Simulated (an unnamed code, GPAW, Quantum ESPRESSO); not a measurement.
# Angle-resolved view of monolayer T-VS2, part 3 of 3

Aim: the bands that angle-resolved photoemission would see on monolayer T-VS2, and the vacuum level.

unnamed code, Quantum ESPRESSO 7.5 and GPAW 26.7.0; DFT, PBEsol, plane-wave PAW, default files, scalar-relativistic (the session's first sound run).

So far, work function, upper face (eV): step 3 (relaxation, PBEsol) 5.62; step 4 (layer-resolved bands, DOS and potential, PBEsol) 5.62; step 6 (Quantum ESPRESSO: planar potential) 5.61.

**9. The same cell in GPAW (continued)**

A(k,E), total, spin up over k along the path and E. Zero: Fermi level.

Ten even steps from '0' (0.0 eV⁻¹) to '9' (4.3 eV⁻¹), each cell a mean:
```
530002446640003313354100241145
344223432100000134400000003443
000110000000000000000000000000
000000000000000000000000000000
888776668630003788876544456788
555421111259996200002344433455
000134433444344431000000034100
000000000028883113443433310000
000000344580005874200111000000
000023104644344414675433300000
001320144100000020003344452000
563003541000000021000001126665
777884134347875346444455454567
002543310241003300323344445300
023003424100000143351000000230
731265552000000025533433333358
477620001443224420022000000154
000000000001110000001410013300
000000000000000000000033420000
000000000000000000000000000000
000000000000000000000000000000
000000000000000000000000000000
```
Columns: k along the path (Å⁻¹) from 0 to 3.04; rows upwards: E (eV) from -7.7 to 2.97.

Peaks of A(k,E) at the labelled points: for each region the eleven nearest the zero at most, each over 6 % of that point's highest, and the highest may be left out; weight and spread sum the levels within three half widths or 0.3 eV, so near peaks share levels. Peaks of the spectral function, the first 40 of 87 rows:

| point | weight on | E (eV) | A (1/eV) | weight near the peak | rms spread of levels (eV) |
| --- | --- | --- | --- | --- | --- |
| K | total | -4.8 | 16.61 | 6 | 0.083 |
| K | total | -4.72 | 19.38 | 6 | 0.083 |
| K | total | -3.18 | 12.55 | 2 | 0.01 |
| K | total | -2.82 | 15.42 | 4 | 0.052 |
| K | total | -2.72 | 15.2 | 4 | 0.052 |
| K | total | 0.28 | 6.644 | 1 | 0 |
| K | total | 0.68 | 13.14 | 3 | 0.097 |
| K | total | 0.9 | 7.234 | 3 | 0.097 |
| K | total | 1.22 | 12.77 | 2 | 0 |
| K | total | 2.58 | 13.15 | 4 | 0.13 |
| K | total | 2.84 | 13.17 | 4 | 0.13 |
| K | top | -4.8 | 4.577 | 1.736 | 0.084 |
| K | top | -4.72 | 5.531 | 1.736 | 0.084 |
| K | top | -3.18 | 4.754 | 0.764 | 0.01 |
| K | top | -2.82 | 4.536 | 1.173 | 0.052 |
| K | top | -2.72 | 4.478 | 1.173 | 0.052 |
| K | top | 0.28 | 0.397 | 0.055 | 0 |
| K | top | 0.68 | 2.202 | 0.399 | 0.072 |
| K | top | 0.88 | 0.527 | 0.399 | 0.072 |
| K | top | 1.22 | 2.036 | 0.321 | 0 |
| K | top | 2.58 | 3.338 | 1.008 | 0.13 |
| K | top | 2.84 | 3.284 | 1.008 | 0.13 |
| K | middle | -4.8 | 3.64 | 1.137 | 0.076 |
| K | middle | -4.72 | 3.856 | 1.137 | 0.076 |
| K | middle | -3.18 | 0.738 | 0.1 | 0.01 |
| K | middle | -2.82 | 4.531 | 1.183 | 0.052 |
| K | middle | -2.72 | 4.425 | 1.183 | 0.052 |
| K | middle | 0.28 | 4.367 | 0.663 | 0 |
| K | middle | 0.68 | 6.947 | 1.708 | 0.101 |
| K | middle | 0.9 | 4.637 | 1.708 | 0.101 |
| K | middle | 1.22 | 6.974 | 1.091 | 0 |
| K | middle | 2.58 | 4.35 | 1.343 | 0.13 |
| K | middle | 2.84 | 4.501 | 1.343 | 0.13 |
| Γ | total | -5.28 | 7.288 | 2 | 0.059 |
| Γ | total | -5.16 | 7.376 | 2 | 0.059 |
| Γ | total | -3.12 | 13.65 | 4 | 0.086 |
| Γ | total | -2.96 | 13.68 | 4 | 0.086 |
| Γ | total | -1.78 | 12.73 | 2 | 0.003 |
| Γ | total | -0.54 | 12.63 | 2 | 0 |
| Γ | total | 0.08 | 21.69 | 7 | 0.06 |

From the Fermi level. The planar mean, electrostatic potential by z:

| z (Å) | planar mean, electrostatic potential (eV) |
| --- | --- |
| 0.0 | 5.62 |
| 0.5 | 5.62 |
| 1.0 | 5.62 |
| 1.5 | 5.62 |
| 2.0 | 5.62 |
| 2.5 | 5.62 |
| 3.0 | 5.62 |
| 3.5 | 5.62 |
| 4.0 | 5.62 |
| 4.5 | 5.62 |
| 5.0 | 5.60 |
| 5.5 | 5.54 |
| 6.0 | 5.22 |
| 6.5 | 3.63 |
| 7.0 | -3.52 |
| 7.5 | -17.5 |
| 8.0 | -7.54 |
| 8.5 | -8.61 |
| 9.0 | -13.7 |
| 9.5 | -6.56 |
| 10.0 | -10.8 |
| 10.5 | -14.8 |
| 11.0 | -0.246 |
| 11.5 | 4.40 |
| 12.0 | 5.38 |
| 12.5 | 5.57 |
| 13.0 | 5.61 |
| 13.5 | 5.62 |
| 14.0 | 5.62 |
| 14.5 | 5.62 |
| 15.0 | 5.62 |
| 15.5 | 5.62 |
| 16.0 | 5.62 |
| 16.5 | 5.62 |
| 17.0 | 5.62 |
| 17.5 | 5.62 |

The DOS has structure finer than the step of the table below, so its rows give means over 0.5 eV, whole bins alone (the curve runs from -15.5 to 5.8 eV). Peaks (eV: height): -12.20: 5.14, -4.70: 4.83, -3.10: 5.25, -2.00: 2.79, -1.50: 2.65, 0.70: 4.47, 3.20: 3.75.

DOS against E, zero at the Fermi level; means over each step:

| E (eV) | DOS (states/eV/cell) |
| --- | --- |
| -15.0 | 0 |
| -14.5 | 0.0469 |
| -14.0 | 0.495 |
| -13.5 | 0.638 |
| -13.0 | 1.23 |
| -12.5 | 3.54 |
| -12.0 | 2.05 |
| -11.5 | 0.00125 |
| -11.0 | 0 |
| -10.5 | 0 |
| -10.0 | 0 |
| -9.5 | 0 |
| -9.0 | 0 |
| -8.5 | 0 |
| -8.0 | 0 |
| -7.5 | 0 |
| -7.0 | 0 |
| -6.5 | 6.5e-4 |
| -6.0 | 0.317 |
| -5.5 | 0.997 |
| -5.0 | 2.27 |
| -4.5 | 3.23 |
| -4.0 | 1.67 |
| -3.5 | 2.90 |
| -3.0 | 4.47 |
| -2.5 | 2.17 |
| -2.0 | 2.57 |
| -1.5 | 2.25 |
| -1.0 | 1.06 |
| -0.5 | 1.20 |
| 0.0 | 1.80 |
| 0.5 | 3.26 |
| 1.0 | 3.98 |
| 1.5 | 1.83 |
| 2.0 | 0.495 |
| 2.5 | 2.41 |
| 3.0 | 3.15 |
| 3.5 | 1.91 |
| 4.0 | 0.0657 |
| 4.5 | 5.0e-5 |
| 5.0 | 0.110 |
| 5.5 | 0.645 |

Levels are drawn here with a half width of 0.05 eV, so heights of A(k,E) don't compare between steps with other widths.

**10. One cell, several programs**

Same cell, functional and SCF mesh; potentials, basis and cutoffs are each program's own. Levels count from each run's own zero.

| quantity | unnamed code | QE | GPAW |
| --- | --- | --- | --- |
| work function, upper face (eV) | 5.62 | 5.61 | 5.62 |
| level at K (eV) | 0.30 | 0.29 | 0.28 |
| level at K (eV) | 0.71 | 0.71 | 0.69 |
| level at K (eV) | 0.71 | 0.71 | 0.69 |
| level at K (eV) | 0.87 | 0.88 | 0.89 |
| level at Γ (eV) | 0.05 | 0.06 | 0.07 |
| level at Γ (eV) | 0.05 | 0.06 | 0.07 |
| level at Γ (eV) | 0.13 | 0.12 | 0.10 |
| level at Γ (eV) | 0.18 | 0.17 | 0.17 |
| level at M (eV) | -0.82 | -0.83 | -0.84 |
| level at M (eV) | -0.38 | -0.38 | -0.36 |
| level at M (eV) | 0.46 | 0.45 | 0.43 |
| level at M (eV) | 0.98 | 0.96 | 0.95 |

**11. What came out**

```json
{
  "work function": "5.62 eV"
}
```

The Fermi level of monolayer T-VS2 lies 5.62 eV below the vacuum. At 21.2 eV the valence spectrum has its highest listed peaks within 10.8 eV at 0.2 eV (V 3d), 2.0 eV (S 3p), 3.1 eV (S 3p) and 4.7 eV (S 3p). At 1486.7 eV the valence spectrum has its highest listed peaks within 13 eV at 2.0 eV (S 3p), 3.1 eV (S 3p), 4.7 eV (S 3p) and 12.4 eV (S 3s). The shell named is the one with most of the intensity, cross sections included, not always the one with most states there. In the main run, from 1486.7 eV towards hard X-rays the S 3s share grows by 28 points, as its cross section falls more slowly with photon energy than those of the shells it gains on. The plane-wave programs agree on the work function, upper face to 0.01 eV. Over the 12 levels in this table, those of QE differ from the unnamed code's by 0.009 eV on average and 0.013 eV at most, matching each to the nearest level within 0.3 eV. Over the 12 levels in this table, those of GPAW differ from the unnamed code's by 0.022 eV on average and 0.031 eV at most, matching each to the nearest level within 0.3 eV. The state is magnetic, reached from one typed start. The structure comes from a computed Materials Project entry, not from a measurement. The in-plane lattice is the parent's, not this functional's own. Small or evenly spaced maxima in the DOS and spectra can be ripples of the k-mesh.

Measured cost of this study's runs, whether or not they are used above (VS2, 3 atoms), on shared hosts:

| program | run | level | k-mesh | cutoff | hardware | wall time |
| --- | --- | --- | --- | --- | --- | --- |
| unnamed code | SCF, states at listed k-points, fields at the nuclei and DOS | PBEsol, spin-polarised | 12×12×1 | 420 eV | 4 threads of AMD EPYC 9R14 (Zen 4) | 8.2 s |

Each time is that of one step. Some steps read the files of earlier runs, which need not all be listed here.

[Logs are printed without paths, hosts, clocks, repeated set-up lines and the standing remarks that a program may print on its own settings, such as how far it seeks lower states.]

[Hosts, paths, dates, database ids (printed as entryN), source tags and the programs' standing remarks are cut or masked in the printed files.]

[Maps of the electrostatic potential energy from the unnamed code leave out the sawtooth potential of an applied field or a dipole correction, so their vacuum need not be flat; work functions include it.]
